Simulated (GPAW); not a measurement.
# Quasiparticle gap of MgSe (P6_3mc) in GPAW

How does a plane-wave GW calculation on MgSe (P6_3mc) run from the first input to the gap?

Calculated with GPAW 26.7.0; LDA and many-body steps on it, plane waves.

## (1) Set-up

The structure is hexagonal, space group P6_3mc (No. 186). The conventional cell has a = 4.221 Å, b = 4.221 Å, c = 6.817 Å, α = 90.00°, β = 90.00°, γ = 120.00°. Mg has 4 Se at 2.57 to 2.58 Å nearest. Se has 4 Mg at 2.57 to 2.58 Å nearest. Farther neighbours and most contacts between anions are not listed.

The cell and positions are those that the Materials Project relaxed with its own functionals (PBE, PBE+U or r2SCAN), kept fixed. This is not the form that MgSe usually takes at ambient conditions.

## (2) Ground state

This step: GPAW 26.7.0; DFT, LDA, plane waves, PAW.

The ground-state density comes first.

run.py reads:

```python
import json
import numpy as np
from gpaw.mpi import world
from ase import Atoms
from gpaw import GPAW, PW, FermiDirac

atoms = Atoms(['Mg', 'Mg', 'Se', 'Se'],
    cell=[[4.2214672133, 0.0000000000, 0.0000000000],
      [-2.1107336067, 3.6558978480, 0.0000000000],
      [0.0000000000, 0.0000000000, 6.8167178300]],
    scaled_positions=[[0.6666666667, 0.3333333333, 0.4983122400],
      [0.3333333333, 0.6666666667, 0.9983122400],
      [0.6666666667, 0.3333333333, 0.8766877600],
      [0.3333333333, 0.6666666667, 0.3766877600]],
    pbc=(True, True, True))
calc = GPAW(mode=PW(450),
    xc='LDA',
    kpts={'size': (6, 6, 4), 'gamma': True},
    occupations=FermiDirac(0.001),
    nbands=-8,
    convergence={'density': 1e-6, 'bands': -3},
    maxiter=100,
    txt='gs.txt')
atoms.calc = calc
res = {'energy': atoms.get_potential_energy()}
kpts = calc.get_ibz_k_points()
res['kpts'] = kpts
res['eigenvalues'] = [calc.get_eigenvalues(kpt=k) for k in range(len(kpts))]
res['n_electrons'] = calc.get_number_of_electrons()
calc.write('gs.gpw')

if world.rank == 0:
    with open('result.json', 'w') as f:
        json.dump(res, f, default=lambda x: x.tolist())
```

Launch:

```console
> mpirun -n 4 gpaw python run.py
```

Numbers of over 12 decimals in the logs are rounded to 6 here.

Output:

```text
__  _  _
 | _ |_)|_||  |
 |__||  | ||/\| - 26.7.0

Input parameters:
  mode=PW(ecut=450.000000),
  convergence={'density': 1e-06, 'bands': -3},
  kpts=MonkhorstPack(size=(6, 6, 4), gamma=True),
  maxiter=100,
  nbands=-8,
  occupations=Occupations(name='fermi-dirac', width=0.001, fixmagmom=False),
  xc=XC(name='LDA')
  [... matrices ...]
Diagonalizing LCAO Hamiltonian
Converting LCAO to pw mode

        Mg
            Se

            Mg
        Se

Atoms  # Å, Bohr magnetons
|   | symbol |         x |        y |        z |    initial magnetic moments |
| 0 |     Mg |  2.110734 | 1.218633 | 3.396854 | ( 0.0000,  0.0000,  0.0000) |
| 1 |     Mg | -0.000000 | 2.437265 | 6.805213 | ( 0.0000,  0.0000,  0.0000) |
| 2 |     Se |  2.110734 | 1.218633 | 5.976133 | ( 0.0000,  0.0000,  0.0000) |
| 3 |     Se | -0.000000 | 2.437265 | 2.567774 | ( 0.0000,  0.0000,  0.0000) |

Unit cell  # Å
| periodic |         x |        y |        z |  lengths |     angles |
|      yes |  4.221467 | 0.000000 | 0.000000 | 4.221467 |  90.000000 |
|      yes | -2.110734 | 3.655898 | 0.000000 | 4.221467 |  90.000000 |
|      yes |  0.000000 | 0.000000 | 6.816718 | 6.816718 | 120.000000 |

Number of symmetries: 6
Symmetry operations  # r_c * U_cc + t_c -> r_c
|   | kind |            matrix            |
| 0 |  σ   |  1, 1, 0,  0,-1, 0,  0, 0, 1 |
| 1 |  E   |  1, 0, 0,  0, 1, 0,  0, 0, 1 |
| 2 |  C3  |  0, 1, 0, -1,-1, 0,  0, 0, 1 |
| 3 |  σ   |  0,-1, 0, -1, 0, 0,  0, 0, 1 |
| 4 |  σ   | -1, 0, 0,  1, 1, 0,  0, 0, 1 |
| 5 |  C3  | -1,-1, 0,  1, 0, 0,  0, 0, 1 |

BZ-sampling:
  Number of BZ points: 144
  Number of IBZ points: 24

  Monkhorst-Pack size: [6, 6, 4]
  Monkhorst-Pack shift: [0.083333, 0.083333, 0.125]

K-points  # in reciprocal-cell coordinates
|     |                                coordinates |     weight |
|   0 | (  0.00000000,   0.00000000,   0.00000000) | 0.00694444 |
|   1 | (  0.00000000,   0.00000000,   0.25000000) | 0.01388889 |
|   2 | (  0.00000000,   0.00000000,   0.50000000) | 0.00694444 |
|   3 | (  0.16666667,   0.00000000,  -0.25000000) | 0.04166667 |
|   4 | (  0.16666667,   0.00000000,   0.00000000) | 0.04166667 |
|   5 | (  0.16666667,   0.00000000,   0.25000000) | 0.04166667 |
|   6 | (  0.16666667,   0.00000000,   0.50000000) | 0.04166667 |
|   7 | (  0.33333333,  -0.16666667,   0.00000000) | 0.04166667 |
|   8 | (  0.33333333,  -0.16666667,   0.25000000) | 0.08333333 |
|   9 | (  0.33333333,  -0.16666667,   0.50000000) | 0.04166667 |
| ... |                                            |            |
|  23 | (  0.50000000,   0.50000000,   0.50000000) | 0.02083333 |

Plane wave coefficients: 2316
Cutoff: 450.000000 eV

Spin-components: 1 (collinear spins)
Bands:           24
Projectors:      20
Spin-degeneracy: 2
Datatype:        complex128

  Storage: CPU
  Wave functions: 21_169_152 bytes (5_292_288 per core)
  Projectors: 20_287_104 bytes (5_071_776 per core)
  [... matrices ...]
Parallelization:
  kpt:    4
  domain: 1
  band:   1

Density:
  Valence electrons: 32.0
  Components: 1
  Grid points: [21 21 35]
  Charge: 0.0  # |e|

Potential:
  Grid points: [21 21 35]

species:
  Mg:
    name:    Magnesium
    Z:       12.0
    valence: 10
    core:    2
    charge:  0.0  # [|e|]
    compensation charges:
      type: gauss
      rc: 0.33  # [Å]
      lmax: 2
    cutoffs:
      filter: 1.86  # [Å]
      core: 0.54  # [Å]
    projectors
    | kind |    occ | energy [eV] | rcut [Å] |
    |   2s |  2.000 |     -79.291 |    1.090 |
    |   3s |  2.000 |      -4.782 |    1.090 |
    |   2p |  6.000 |     -46.725 |    1.085 |
    |   3p |  0.000 |      -1.374 |    1.085 |
    |    d |        |       0.000 |    1.037 |

    Using partial waves for Mg as LCAO basis

  Se:
    name:    Selenium
    Z:       34.0
    valence: 6
    core:    28
    charge:  0.0  # [|e|]
    compensation charges:
      type: gauss
      rc: 0.27  # [Å]
      lmax: 2
    cutoffs:
      filter: 1.77  # [Å]
      core: 2.67  # [Å]
    projectors
    | kind |    occ | energy [eV] | rcut [Å] |
    |   4s |  2.000 |     -17.472 |    0.847 |
    |   4p |  4.000 |      -6.656 |    1.005 |
    |    s |        |       9.739 |    0.847 |
    |    p |        |      20.555 |    1.005 |
    |    d |        |       0.000 |    0.847 |

    Using partial waves for Se as LCAO basis

Reference energy: -142888.807314  # eV

eigensolver:
  PPCG
  Converge bands: -3
  niter=2

density mixing:
  MSR1-Mixer
  Pratt-step length: 0.05
  Maximum mixing coefficient: 0.75
  Old densities: 10
  SVD Regularization: 0.005
  Good broyden scale: 1.0
  Trust region scale: 1.0
  Backstep threshold: 4.0
  History deletion threshold: 6.0
  Fourier metric: weight=20.0, sigma=0.015

occupation numbers:
  Fermi-Dirac:
    width: 0.0010  # eV

poisson solver:
  ecut: 3600.000000  # eV

xc functional:
  name: None

Initialization done in: 0.984 s

convergence criteria:
- Maximum integral of absolute [dens]ity change: 1e-06 electrons / valence electron
- Maximum [total energy] change in last 3 cyles: 0.0005 eV / valence electron
- Maximum integral of absolute [eigenst]ate change: 4e-08 eV^2 / valence electron
maximum number of iterations: 100

SCF iterations
|iter     |     time |      energy | eigst |  dens |
|iter:   1|  |  -17.650943 | +0.48 |       |
|iter:   2|  |  -17.528567 | -0.92 | -1.12 |
|iter:   3|  |  -17.014784 | -1.31 | -1.16 |
|iter:   4|  |  -17.013976 | -3.06 | -1.80 |
|iter:   5|  |  -17.014092c| -3.85 | -2.26 |
|iter:   6|  |  -17.014104c| -5.28 | -3.40 |
|iter:   7|  |  -17.014106c| -6.18 | -3.83 |
|iter:   8|  |  -17.014106c| -7.17 | -4.84 |
|iter:   9|  |  -17.014106c| -7.46c| -5.26 |
|iter:  10|  |  -17.014106c| -8.07c| -5.75 |
|iter:  11|  |  -17.014106c| -8.45c| -6.40c|

Converged in 11 steps
SCF loop duration: 6.138 s (0.558 s/step)
Energy contributions relative to reference atoms: (reference = -142888.807314)
  [... matrices ...]
Energy contributions:
  Kinetic:          18.672997
  Coulomb:         -16.942882
  Zero:             -0.217753
  External:          0.000000
  Xc:              -18.526469
  Entropy:          -0.000000
  Spinorbit:         0.000000
  ----------------------------
  Free energy:     -17.014106
  Extrapolated:    -17.014106

dipole moment: (0.000016, 0.000028, 13.714442)  # |e|*Ang

Fermi level: 2.592
Eigenvalues  # (at kpt = [0.000, 0.000, 0.000])
| band index |      eig [eV] | occ [0-2] |
|          0 |       -72.037 |     2.000 |
|        ... |               |           |
|          8 |        -9.917 |     2.000 |
|          9 |        -9.337 |     2.000 |
|         10 |        -1.492 |     2.000 |
|         11 |         1.308 |     2.000 |
|         12 |         1.308 |     2.000 |
|         13 |         1.750 |     2.000 |
|         14 |         1.750 |     2.000 |
|         15 |         1.810 |     2.000 |
|         16 |         4.215 |     0.000 |
|         17 |         5.541 |     0.000 |
|         18 |         8.492 |     0.000 |
|         19 |         8.492 |     0.000 |
|         20 |         9.054 |     0.000 |
|         21 |         9.533 |     0.000 |
|         22 |         9.533 |     0.000 |
|         23 |        10.373 |     0.000 |

Gap: 2.405 eV
Transition (v -> c):
  (s=0, k=0, n=15, [0.00, 0.00, 0.00]) -> (s=0, k=0, n=16, [0.00, 0.00, 0.00])
No difference between direct/indirect transitions
# Writing to gs.gpw (mode='')
  [... matrices ...]
```

It took 8.9 s on 4 MPI ranks of Arm Neoverse V1, shared host; peak memory 0.68 GiB.

This step gave:

* total energy: -17.01 eV
* gap: 2.405 eV
* k of the valence top: 0, 0, 0
* k of the conduction bottom: 0, 0, 0
* least direct gap: 2.405 eV

The gap is direct, at Γ.

## (3) Empty states on the mesh, 3×3×2 mesh, 248 bands

The sums over transitions need many empty states on a uniform mesh; this step solves for them.

run.py reads:

```python
import json
import numpy as np
from gpaw.mpi import world
from gpaw import GPAW

calc = GPAW('gs.gpw').fixed_density(kpts={'size': (3, 3, 2), 'gamma': True},
    parallel={'domain': 1, 'band': 1},
    txt='nscf.txt')
calc.diagonalize_full_hamiltonian(nbands=248)
calc.write('full.gpw', mode='all')
res = {}
kpts = calc.get_ibz_k_points()
res['kpts'] = kpts
res['eigenvalues'] = [calc.get_eigenvalues(kpt=k) for k in range(len(kpts))]
res['n_electrons'] = calc.get_number_of_electrons()

if world.rank == 0:
    with open('result.json', 'w') as f:
        json.dump(res, f, default=lambda x: x.tolist())
```

Launch:

```console
> mpirun -n 4 gpaw python run.py
```

Output:

```text
Diagonalizing LCAO Hamiltonian
Converting LCAO to pw mode
convergence criteria:
- Maximum integral of absolute [eigenst]ate change: 4e-08 eV^2 / valence electron
maximum number of iterations: 100

SCF iterations
|iter     |     time |      energy | eigst |  dens |
|iter:   1|  |             | +0.49 |       |
|iter:   2|  |             | -0.73 |       |
|iter:   3|  |             | -1.49 |       |
[...]
|iter:   8|  |             | -6.06 |       |
|iter:   9|  |             | -6.81 |       |
|iter:  10|  |             | -7.47c|       |
SCF steps: 10
  __  _  _
 | _ |_)|_||  |
 |__||  | ||/\| - 26.7.0

Input parameters:
  mode=PW(ecut=450.000000),
  convergence={'density': 1e-06, 'bands': -3},
  gpts=array([21, 21, 35]),
  kpts=MonkhorstPack(size=(3, 3, 2), gamma=True),
  maxiter=100,
  nbands=24,
  occupations=Occupations(name='fermi-dirac', width=0.001, fixmagmom=False),
  parallel={'domain': 1, 'band': 1},
  xc=XC(name='LDA')
Matrix size: 2297x2297
# Writing to full.gpw (mode='all')
  [... matrices ...]

timing:  # [seconds]
  Total: 22.687  # ━━━━━━━━━━━━━━━━━━━━━━━━━━━━━━━━━━━━━━━━━━━━━━━━━━━━━━━━━━
```

Run time: 27 s. Hardware: 4 MPI ranks; peak memory 2 GiB; 1.8 min of CPU time.

Numbers from this step:

- gap: 2.405 eV
- k of the valence top: 0, 0, 0
- k of the conduction bottom: 0, 0, 0
- least direct gap: 2.405 eV
- k points computed: 6
- lowest point of the top converged band, above the valence top: 89.4761 eV

On this mesh the gap is 2.405 eV.

## (4) Screening and self-energy, 3×3×2 mesh, 111 bands, screening to 60 eV

Now the one-shot GW correction: screening in the RPA, then the self-energy of the levels asked for.

This step: G0W0 on LDA, plane waves, PAW.

run.py reads:

```python
import json
import numpy as np
from gpaw.mpi import world
from gpaw.response.g0w0 import G0W0

gw = G0W0('full.gpw',
    filename='gw',
    kpts=[0],
    bands=(14, 18),
    ecut=60,
    nbands=111,
    integrate_gamma='WS',
    ppa=True)
gw.calculate()
res = {mode: {k: v for k, v in r.items() if k != 'sigma_eskwn'}
       for mode, r in gw.all_results.items()}

if world.rank == 0:
    with open('result.json', 'w') as f:
        json.dump(res, f, default=lambda x: x.tolist())
```

Launch:

```console
> mpirun -n 4 gpaw python run.py
```

Output:

```text
Using integrator: PointIntegrator
FrequencyGridDescriptor(from 0.000+0.000j to 0.000+27.211j eV, 2 points)
Nonperiodic BCs:  [False False False]
Using integrator: PointIntegrator
FrequencyGridDescriptor(from 0.000+0.000j to 0.000+27.211j eV, 2 points)
Nonperiodic BCs:  [False False False]
  ___  _ _ _
 |   || | | |
 | | || | | |
 |__ ||_____|
 |___|

BZ k-points: Symmetries present (total): 6

  [... matrices ...]
18 k-points: 3 x 3 x 2 Monkhorst-Pack grid + [0.000000,0.000000,1/4]
6 k-points in the irreducible part of the Brillouin zone
       k-points in crystal coordinates                weights
   0:     0.00000000    0.00000000    0.00000000          1/18
   1:     0.00000000    0.00000000    0.50000000          1/18
   2:     0.33333333    0.00000000    0.00000000          6/18
   3:     0.33333333    0.00000000    0.50000000          6/18
   4:     0.33333333    0.33333333    0.00000000          2/18
   5:     0.33333333    0.33333333    0.50000000          2/18

Distributing spins, k-points and bands (1 x 1 x 4) over 4 processes
Number of blocks: 1

Quasi particle states:
k-points (IBZ indices): [0]
Band range: (14, 18)
  [... matrices ...]
Computational parameters:
Plane wave cut-off: 60 eV
Number of bands: 111
Coulomb cutoff: None
Broadening: 0.1 eV

fxc modes: GW
Kernel: RPA
Using Godby-Needs plasmon-pole approximation:
  Fitting energy: i*E0, E0 = 1.000 Hartree
Summing all q:

Calculating screened Coulomb potential
No Coulomb truncation
FrequencyGridDescriptor(from 0.000+0.000j to 0.000+27.211j eV, 2 points)
Removing empty qpoint cache files...

Calculating chi0 body with:
    Ground state adapter containing:
    Number of spins: 1
    Number of kpoints: 18
    Number of irreducible kpoints: 6
    Number of completely occupied states: 16
    Number of partially occupied states: 16
    Occupied states memory: 3.768310546875 M / cpu

    Linear response parametrization:
    q_c: [0.0, 0.0, 0.0]
    Number of frequency points: 2
    Planewave cutoff: 60.0
    Number of bands: 111
    Number of planewaves: 111
    Broadening (eta): 1e-06
    comm.size: 4
    kncomm.size: 4
    blockcomm.size: 1

    Memory estimate of potentially large arrays:
        chi0_wGG: 0.376007 M / cpu
Integrating chi0 body.

Symmetries of q_c:
    Direct symmetries (Uq -> q): 6
    Indirect symmetries (TUq -> q): 6
In total 12 allowed symmetries.

  [... matrices ...]
6 groups of equivalent kpoints. 66.666667% reduction.

Integral kind: response function
Integrating chi0 head and wings.

Symmetries of q_c:
    Direct symmetries (Uq -> q): 6
    Indirect symmetries (TUq -> q): 6
In total 12 allowed symmetries.

  [... matrices ...]
6 groups of equivalent kpoints. 66.666667% reduction.

Integral kind: response function wings

Calculating chi0 body with:
    Ground state adapter containing:
    Number of spins: 1
    Number of kpoints: 18
    Number of irreducible kpoints: 6
    Number of completely occupied states: 16
    Number of partially occupied states: 16
    Occupied states memory: 3.768310546875 M / cpu

[... the further q-points ...]

Results:
f:      Occupation numbers
eps:     KS-eigenvalues [eV]
vxc:     KS vxc [eV]
exx:     Exact exchange [eV]
sigma:   Self-energies [eV]
dsigma:  Self-energy derivatives
Z:       Renormalization factors
qp:      QP-energies [eV]

k-point 0 (0): (0.000, 0.000, 0.000)                GW
band       f     eps     vxc     exx   sigma  dsigma       Z      qp
                                                                   GW
  14   1.000   1.750 -14.874 -17.563   2.086  -0.263   0.792   1.273
  15   1.000   1.810 -14.922 -17.454   1.991  -0.262   0.793   1.381
  16   0.000   4.215 -11.101  -6.818  -3.178  -0.222   0.818   5.119
  17   0.000   5.541 -10.353  -5.815  -3.428  -0.227   0.815   6.446
```

Elapsed: 14 s, on 4 MPI ranks; peak memory 1.1 GiB.

Numbers from this step:

```yaml
g0w0_gap_on_the_points_computed: 3.738 eV
least_direct_g0w0_gap_on_the_computed_points: 3.738 eV
z_at_the_valence_top: 0.7927
z_at_the_conduction_bottom: 0.8185
starting_gap_on_the_mesh: 2.405 eV
k_of_the_valence_top: 0, 0, 0
k_of_the_conduction_bottom: 0, 0, 0
```

The gap on the mesh goes from 2.40 eV to 3.74 eV, a correction of +1.33 eV.

Limits: finite bands, cutoff and mesh; no spin-orbit coupling; coarse k mesh. v1 is the top filled band, c1 the lowest empty one. The levels before and after the correction (eV, zero at the valence-band top of each column):

|  | conduction bottom | valence top |
| --- | --- | --- |
| Kohn-Sham | 2.40 | 0.00 |
| G0W0 | 3.74 | 0.00 |

|  | level | energy (eV) |
| --- | --- | --- |
| Kohn-Sham | Γ v2 | -0.060 |
| Kohn-Sham | Γ v1 | 0.000 |
| Kohn-Sham | Γ c1 | 2.405 |
| Kohn-Sham | Γ c2 | 3.731 |
| G0W0 | Γ v2 | -0.109 |
| G0W0 | Γ v1 | 0.000 |
| G0W0 | Γ c1 | 3.738 |
| G0W0 | Γ c2 | 5.064 |

## (5) Where the time went

Times are wall times on 4 MPI ranks of Arm Neoverse V1, shared host, good to a factor of about two.

| step | time | share | memory (GiB) |
| --- | --- | --- | --- |
| ground state | 8.9 s | 18 % | 0.68 |
| empty states on the mesh | 27 s | 54 % | 2.0 |
| screening and self-energy | 14 s | 28 % | 1.1 |

## (6) Outcome

```json
{"LDA gap": "2.40 eV, direct", "G0W0 gap on the mesh": "3.74 eV", "GW settings": "3×3×2 mesh, 111 bands, screening to 60 eV, Godby-Needs plasmon pole", "known limits": "not at the basis limit; no spin-orbit coupling; coarse k mesh"}
```

G0W0 moves the gap on the mesh from 2.40 eV to 3.74 eV (+1.33 eV), with Z of 0.79 and 0.82 at the edges. Only 1 of the mesh's irreducible points was corrected, so a valley elsewhere could overtake. The dearest step here is «empty states on the mesh». Bands and cutoff are finite, so the gap is not at the basis limit. The miss can reach some tenths of an eV and take either sign; the mesh is an error of its own. These stock PAW sets were not made for GW; the filled d or f shell of Se lies in the frozen core, which bears on start and correction. In the G0W0 run levels were corrected at 1 k point alone, so a gap called «on the mesh» is the least over those, and an edge elsewhere would be missed. The 3×3×2 mesh is coarse for this cell, which bears on the long-range parts of exchange and screening. The many-body steps are scalar-relativistic: spin-orbit coupling is not in them.

[Paths, hosts, dates, memory and timing lines, banners, echoed tables and standing remarks are left out of the program output.]

[Logs are printed without paths, hosts, clocks, repeated set-up lines and the standing remarks that a program may print on its own settings, such as how far it seeks lower states.]

[Runs of the session that timed out or met a known fault of the program may be left out.]

[Hosts, paths, dates, database ids (printed as entryN), source tags and the programs' standing remarks are cut or masked in the printed files.]
